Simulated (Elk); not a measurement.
# GdIn3: which magnetic order is lowest, part 2 of 2

A self-consistent run ends on one state, which hangs on the start. Several orders of GdIn3 are started in Elk and their energies compared.

Elk 11.2.3 (patched build); PBE with U = 6.00 eV on Gd f; all-electron APW+lo, Dirac cores, scalar-relativistic bands.

So far. Step 2 (Start 1: ferro +): After 61 cycles the largest moment stands at 7.15 μB.

**3. Order 2, typed as antiferro q=(0,1/2,1/2) +-**

Another pattern of signs weighs the neighbour shells otherwise.

The cell is doubled to 8 atoms to hold this order. Its mesh is chosen so that both cells sample the same points.

elk.in reads:

```
tasks
  0

xctype
  20

rgkmax
  7.0

nempty
  8

swidth
  0.001837

reducebf
  0.6

epsengy
  1e-05

maxscl
  100

lmaxi
  3

lmaxo
  10

lmaxapw
  10

spinpol
  .true.

sppath
  './'

avec
  8.76708250925 0.00000000000 0.00000000000
  0.00000000000 17.53416501849 0.00000000000
  0.00000000000 8.76708250925 8.76708250925

atoms
  2
  'Gd.in'
  2
  0.0000000000 0.0000000000 0.0000000000   0.000000 0.000000 -0.500000
  0.0000000000 0.5000000000 0.0000000000   0.000000 0.000000 0.500000
  'In.in'
  6
  0.5000000000 0.7500000000 0.5000000000   0.000000 0.000000 0.000000
  0.5000000000 0.2500000000 0.5000000000   0.000000 0.000000 0.000000
  0.0000000000 0.0000000000 0.5000000000   0.000000 0.000000 0.000000
  0.0000000000 0.5000000000 0.5000000000   0.000000 0.000000 0.000000
  0.5000000000 0.2500000000 0.0000000000   0.000000 0.000000 0.000000
  0.5000000000 0.7500000000 0.0000000000   0.000000 0.000000 0.000000

ngridk
  8 4 8

dft+u
  1 1
  1 3 0.220496 0.000000
```

On the command line:

```sh
OMP_NUM_THREADS=16 elk
```

Numbers of over 12 decimals in the logs are rounded to 6 here.

What it wrote:

```text
Warning(init1): few empty states an atom for a second variation :    8.000000000
 they are its basis, with spin, DFT+U, afieldc (12 by default), in Hartree-Fock and RDMFT; 30 and more for pressures
Warning(linengy): could not find 2 linearisation energies in s.c. loop 11
Warning(linengy): could not find 1 linearisation energies in s.c. loop 12
Warning(linengy): could not find 1 linearisation energies in s.c. loop 17
Warning(linengy): could not find 1 linearisation energies in s.c. loop 19
Warning(linengy): could not find 1 linearisation energies in s.c. loop 20
Warning(linengy): could not find 1 linearisation energies in s.c. loop 21
Warning(linengy): could not find 1 linearisation energies in s.c. loop 22
Warning(gndstate): core states of species 2 leak from the muffin-tin :   0.1286295572E-03

--- INFO.OUT ---
┌─────────────────────────┐
│ Elk code version 11.2.3 │
└─────────────────────────┘

All units are atomic (Hartree, Bohr, etc.)

┌─────────────────────────────────────────────────┐
│ Ground-state run starting from atomic densities │
└─────────────────────────────────────────────────┘

Lattice vectors :
   8.767082509       0.000000000       0.000000000
   0.000000000       17.53416502       0.000000000
   0.000000000       8.767082509       8.767082509

Species : 1 (Gd)
 parameters loaded from : Gd.in
 name : gadolinium
 nuclear charge    :   -64.00000000
 electronic charge :    64.00000000
 atomic mass :    286649.2145
 muffin-tin radius :    2.800000000
 number of radial points in muffin-tin :   1393
 inner part over the whole radius :   0.9992705866E-02
 number on inner part of muffin-tin    :    998
 approximate nuclear radius :   0.9600684756E-04
 number of mesh points to nuclear radius :    511
 atomic positions (lattice), magnetic fields (Cartesian) :
  1 :   0.00000000  0.00000000  0.00000000    0.00000000  0.00000000 -0.50000000
  2 :   0.00000000  0.50000000  0.00000000    0.00000000  0.00000000  0.50000000

Species : 2 (In)
 parameters loaded from : In.in
 name : indium
 nuclear charge    :   -49.00000000
 electronic charge :    49.00000000
 atomic mass :    209300.4102
 muffin-tin radius :    2.600000000
 number of radial points in muffin-tin :   1193
 inner part over the whole radius :   0.9943151076E-02
 number on inner part of muffin-tin    :    850
 approximate nuclear radius :   0.8768807633E-04
 number of mesh points to nuclear radius :    427
 atomic positions (lattice), magnetic fields (Cartesian) :
  1 :   0.50000000 -0.25000000  0.50000000    0.00000000  0.00000000  0.00000000
  2 :   0.50000000  0.25000000  0.50000000    0.00000000  0.00000000  0.00000000
  3 :   0.00000000  0.00000000  0.50000000    0.00000000  0.00000000  0.00000000
  4 :   0.00000000  0.50000000  0.50000000    0.00000000  0.00000000  0.00000000
  5 :   0.50000000  0.25000000  0.00000000    0.00000000  0.00000000  0.00000000
  6 :   0.50000000 -0.25000000  0.00000000    0.00000000  0.00000000  0.00000000

Total number of atoms per unit cell :    8
Total muffin-tin volume :    625.6377050
 ratio of muffin-tin to unit cell volume :   0.4642240510

Spin treatment :
 spin-polarised
 global magnetic field (Cartesian) :    0.000000000       0.000000000       0.000000000
 collinear magnetisation in z-direction

Number of Bravais lattice symmetries :   16
Number of crystal symmetries         :   32
Crystal has inversion symmetry
Real symmetric eigensolver will be used

k-point grid :      8     4     8
k-point offset :    0.000000000       0.000000000       0.000000000
k-point set is reduced with full crystal symmetry group
Total number of k-points :       45

Muffin-tin radius times maximum |G+k| :    7.000000000
 using average radius
Maximum |G+k| for APW functions       :    2.641509434
Maximum (1/2)|G+k|²                   :    3.488786045
Maximum |G| for potential and density :    12.00000000
Constant for pseudocharge density :    8
 order of it for each species :   15  15
 order of it for pair densities of each species (exact exchange by exxq0 0: 19) :   11   9
Radial integration step length :    1

G-vector grid sizes :     35    70    48
Number of G-vectors :    39237

Maximum angular momentum used for
 APW functions            :   10
 outer part of muffin-tin :   10
 inner part of muffin-tin :    3

Number of empty states         :     64
Total number of valence states :    280
Total number of core states    :    272

Third-order local-orbitals added for an l without core states : T
Total number of local-orbitals :    170

Exchange-correlation functional :     20     0     0
 Perdew-Burke-Ernzerhof, Phys. Rev. Lett. 77, 3865 (1996)
 gradient requirement :    1
 generalised gradient approximation (GGA)

DFT+U calculation
 fully localised limit (FLL)
 see Phys. Rev. B 52, R5467 (1995)
 species : 1 (Gd), l = 3, U =   0.22049600, J =   0.00000000

Smearing type :    3
 Fermi-Dirac
Smearing width :   0.1837000000E-02
Effective electronic temperature (K) :    580.0787206

Mixing type :    3
 Broyden mixing, J. Phys. A: Math. Gen. 17, L317 (1984)

Kohn-Sham potential initialised from atomic data

┌──────────────────────────────┐
│ Self-consistent loop started │
└──────────────────────────────┘

┌─────────────────┐
│ Loop number : 1 │
└─────────────────┘

Energies :
 Fermi                       :     0.118567
 sum of occupied eigenvalues :     -35172.974542432
 electron kinetic            :      61721.317375082
 core electron kinetic       :      60001.723300917
 Coulomb                     :     -118119.51473034
 Coulomb potential           :     -94844.428507852
 nuclear-nuclear             :     -5864.1120911236
 electron-nuclear            :     -129801.77141625
 Hartree                     :      17546.368777041
 Madelung                    :     -70697.300476410
 xc potential                :     -2048.9233037794
 xc effective B-field        :    -0.873507
 external B-field            :      0.000000
 exchange                    :     -1440.4870686999
 correlation                 :     -23.222291672288
 DFT+U                       :      1.581620
 electron entropic           :    -0.10343351413459E-01
 total energy                :     -57860.335439281
 (external B-field energy excluded from total)

Density of states at Fermi energy :    946.6859453
 (states/Hartree/unit cell)

Estimated indirect band gap :   0.2140197207E-03
 from k-point 12 to k-point 10
Estimated direct band gap   :   0.6200453356E-03
 at k-point 6

Charges :
 core                        :    272.0000000
 valence                     :    150.0000000
 interstitial                :    12.79653462
 muffin-tins (core leakage)
  species : 1 (Gd)
   atom 1                    :    63.17846983     (  0.9848363817E-05)
   atom 2                    :    63.17846983     (  0.9848363817E-05)
  species : 2 (In)
   atom 1                    :    47.14218475     (  0.1341605568E-03)
   atom 2                    :    47.14218475     (  0.1341605568E-03)
   atom 3                    :    47.13889336     (  0.1341605568E-03)
   atom 4                    :    47.13889336     (  0.1341605568E-03)
   atom 5                    :    47.14218475     (  0.1341605568E-03)
   atom 6                    :    47.14218475     (  0.1341605568E-03)
 total in muffin-tins        :    409.2034654
 total calculated charge     :    421.9991717
 total charge                :    422.0000000
 error                       :   0.8283063909E-03

Moments :
 interstitial                :  -0.7957076068E-16
 muffin-tins
  species : 1 (Gd)
   atom 1                    :    5.773545785
   atom 2                    :   -5.773545785
  species : 2 (In)
   atom 1                    :  -0.1327502666E-24
   atom 2                    :  -0.1327502666E-24
   atom 3                    :   0.1212648353E-19
   atom 4                    :   0.1212648353E-19
   atom 5                    :  -0.1327502666E-24
   atom 6                    :  -0.1327502666E-24
 total in muffin-tins        :  -0.1776332587E-14
 total moment                :  -0.1855903348E-14

[... earlier loops left out ...]

┌──────────────────┐
│ Loop number : 55 │
└──────────────────┘

Energies :
 Fermi                       :     0.254252
 sum of occupied eigenvalues :     -35141.702043025
 electron kinetic            :      61686.045674332
 core electron kinetic       :      60002.414593539
 Coulomb                     :     -118087.18312722
 Coulomb potential           :     -94920.053474709
 nuclear-nuclear             :     -5864.1120911236
 electron-nuclear            :     -129660.76825579
 Hartree                     :      17437.697219697
 Madelung                    :     -70627.156389863
 xc potential                :     -1906.3099643015
 xc effective B-field        :     -1.384278
 external B-field            :      0.000000
 exchange                    :     -1437.9325281220
 correlation                 :     -23.164397873182
 DFT+U                       :      1.527635
 electron entropic           :    -0.77444821725151E-03
 total energy                :     -57860.707518665
 (external B-field energy excluded from total)

Density of states at Fermi energy :    67.72156865
 (states/Hartree/unit cell)

Estimated indirect band gap :   0.2723392689E-03
 from k-point 29 to k-point 9
Estimated direct band gap   :   0.7434520775E-02
 at k-point 38

Charges :
 core                        :    272.0000000
 valence                     :    150.0000000
 interstitial                :    13.67576528
 muffin-tins (core leakage)
  species : 1 (Gd)
   atom 1                    :    62.02812456     (  0.9607081672E-05)
   atom 2                    :    62.02812456     (  0.9607081672E-05)
  species : 2 (In)
   atom 1                    :    47.37818386     (  0.1286295572E-03)
   atom 2                    :    47.37818386     (  0.1286295572E-03)
   atom 3                    :    47.37762509     (  0.1286224229E-03)
   atom 4                    :    47.37762509     (  0.1286224229E-03)
   atom 5                    :    47.37818386     (  0.1286295572E-03)
   atom 6                    :    47.37818386     (  0.1286295572E-03)
 total in muffin-tins        :    408.3242347
 total calculated charge     :    421.9992054
 total charge                :    422.0000000
 error                       :   0.7946187756E-03

Moments :
 interstitial                :  -0.9534604319E-16
 muffin-tins
  species : 1 (Gd)
   atom 1                    :    7.209338107
   atom 2                    :   -7.209338107
  species : 2 (In)
   atom 1                    :  -0.2241493788E-24
   atom 2                    :  -0.2241493788E-24
   atom 3                    :   0.1294722937E-19
   atom 4                    :   0.1294722937E-19
   atom 5                    :  -0.2241493788E-24
   atom 6                    :  -0.2241493788E-24
 total in muffin-tins        :  -0.1776330946E-14
 total moment                :  -0.1871676989E-14

┌──────────────────────────────┐
│ Self-consistent loop stopped │
└──────────────────────────────┘

Warning : core states of species 2 leak from the muffin-tin :   0.1286295572E-03

Wrote STATE.OUT
```

Run time: 58 min. Hardware: 16 threads of Arm Neoverse V2, shared host; peak memory 6.1 GiB.

Spin moment in the muffin-tin sphere by atom:

```
atom  spin moment in the muffin-tin sphere (μB)
 Gd1                                       7.21
 Gd2                                      -7.21
 In3                                       0.00
 In4                                       0.00
 In5                                       0.00
 In6                                       0.00
 In7                                       0.00
 In8                                       0.00
```

Read from the output:

```yaml
density_of_states_at_the_fermi_level: 2.489 states/eV/cell
moment_between_the_spheres: 0 μB
magnetization: 0 μB
final_state: antiferromagnetic
```

It lies 21.7 meV a seeded atom under the first start, and its largest moment is 7.21 μB against 7.15 μB.

**4. Start 3: no spin polarisation**

A run without seeds gives the energy of the state without moments.

elk.in reads:

```
tasks
  0

xctype
  20

rgkmax
  7.0

nempty
  8

swidth
  0.001837

epsengy
  1e-05

maxscl
  100

lmaxi
  3

lmaxo
  10

lmaxapw
  10

sppath
  './'

avec
  8.76708250925 0.00000000000 0.00000000000
  0.00000000000 8.76708250925 0.00000000000
  0.00000000000 0.00000000000 8.76708250925

atoms
  2
  'Gd.in'
  1
  0.0000000000 0.0000000000 0.0000000000   0.000000 0.000000 0.000000
  'In.in'
  3
  0.5000000000 0.0000000000 0.5000000000   0.000000 0.000000 0.000000
  0.0000000000 0.5000000000 0.5000000000   0.000000 0.000000 0.000000
  0.5000000000 0.5000000000 0.0000000000   0.000000 0.000000 0.000000

ngridk
  8 8 8

dft+u
  1 1
  1 3 0.220496 0.000000
```

On the command line:

```sh
OMP_NUM_THREADS=16 elk
```

What it wrote:

```text
Warning(init1): few empty states an atom for a second variation :    8.000000000
 they are its basis, with spin, DFT+U, afieldc (12 by default), in Hartree-Fock and RDMFT; 30 and more for pressures
Warning(gndstate): core states of species 2 leak from the muffin-tin :   0.1285676550E-03

--- INFO.OUT ---
┌─────────────────────────┐
│ Elk code version 11.2.3 │
└─────────────────────────┘

All units are atomic (Hartree, Bohr, etc.)

┌─────────────────────────────────────────────────┐
│ Ground-state run starting from atomic densities │
[...]
species : 2 (In)
   atom 1                    :    47.36833073     (  0.1285676550E-03)
   atom 2                    :    47.36833073     (  0.1285676550E-03)
   atom 3                    :    47.36833073     (  0.1285676550E-03)
 total in muffin-tins        :    204.3927681
 total calculated charge     :    210.9996021
 total charge                :    211.0000000
 error                       :   0.3979051866E-03

┌──────────────────────────────┐
│ Self-consistent loop stopped │
└──────────────────────────────┘

Warning : core states of species 2 leak from the muffin-tin :   0.1285676550E-03

Wrote STATE.OUT

[key lines of the parts left out:]
total energy                :     -28930.032282175
```

Elapsed: 5 min, on 16 threads; peak memory 1.9 GiB.

Numbers from this step:

* density of states at the Fermi level: 2.968 states/eV/cell
* final state: non-magnetic (no spin polarisation)

It lies 8726 meV a seeded atom over the first start.

**5. Ranking**

These are free energies at a smearing of 0.05 eV, so its entropy term is in the differences. They are divided by the number of seeded atoms, so that cells of unlike size compare. Wavevectors q in the names are fractions of the reciprocal vectors of the first run's cell.

Orders:

```
                     start        final state  typed order kept  energy over the lowest (meV a seeded atom)  largest sphere moment (μB)  net moment (μB a primitive cell)  DOS at the Fermi level (states/eV a primitive cell)  mesh matched  CPU time (s)
                   ferro +      ferromagnetic               yes                                       21.75                       7.146                             7.202                                                1.593           yes          8276
antiferro q=(0,1/2,1/2) +-  antiferromagnetic               yes                                           0                       7.209                                 0                                                1.244           yes         42227
      no spin polarisation       non-magnetic                 -                                        8748                           0                                 0                                                2.968           yes          2603
```

**6. Results**

```
lowest state found                      : antiferromagnetic (typed antiferro q=(0,1/2,1/2) +-)
largest site moment                     : 7.21 μB
next state                              : ferromagnetic, 21.7 meV a seeded atom higher
run without spin seeds, over the lowest : 8748 meV a seeded atom
```

The lowest state found is antiferromagnetic, reached from the start antiferro q=(0,1/2,1/2) +-, with moments up to 7.21 μB. The next state costs 22 meV a seeded atom. Under a U a spinless open shell is left with part-filled orbitals, which the U penalises, so its energy is no clean measure of what the moments gain. Only 3 starts are shown; other collinear patterns, canted and longer-period orders are not. The f shell is half filled, so the spin-only picture is fair. A linearisation energy was not found in some loops, which can move the energies.

[Logs and program files are shortened in this print: banners, set-up blocks, solver, clock and traceback lines can be left out without a mark of their own.]

[Logs are printed without paths, hosts, clocks, repeated set-up lines and the standing remarks that a program may print on its own settings, such as how far it seeks lower states.]

[Hosts, paths, dates, database ids (printed as entryN), source tags and the programs' standing remarks are cut or masked in the printed files.]

[Where a cell is said to come from a database of computed structures, the database is the Materials Project.]
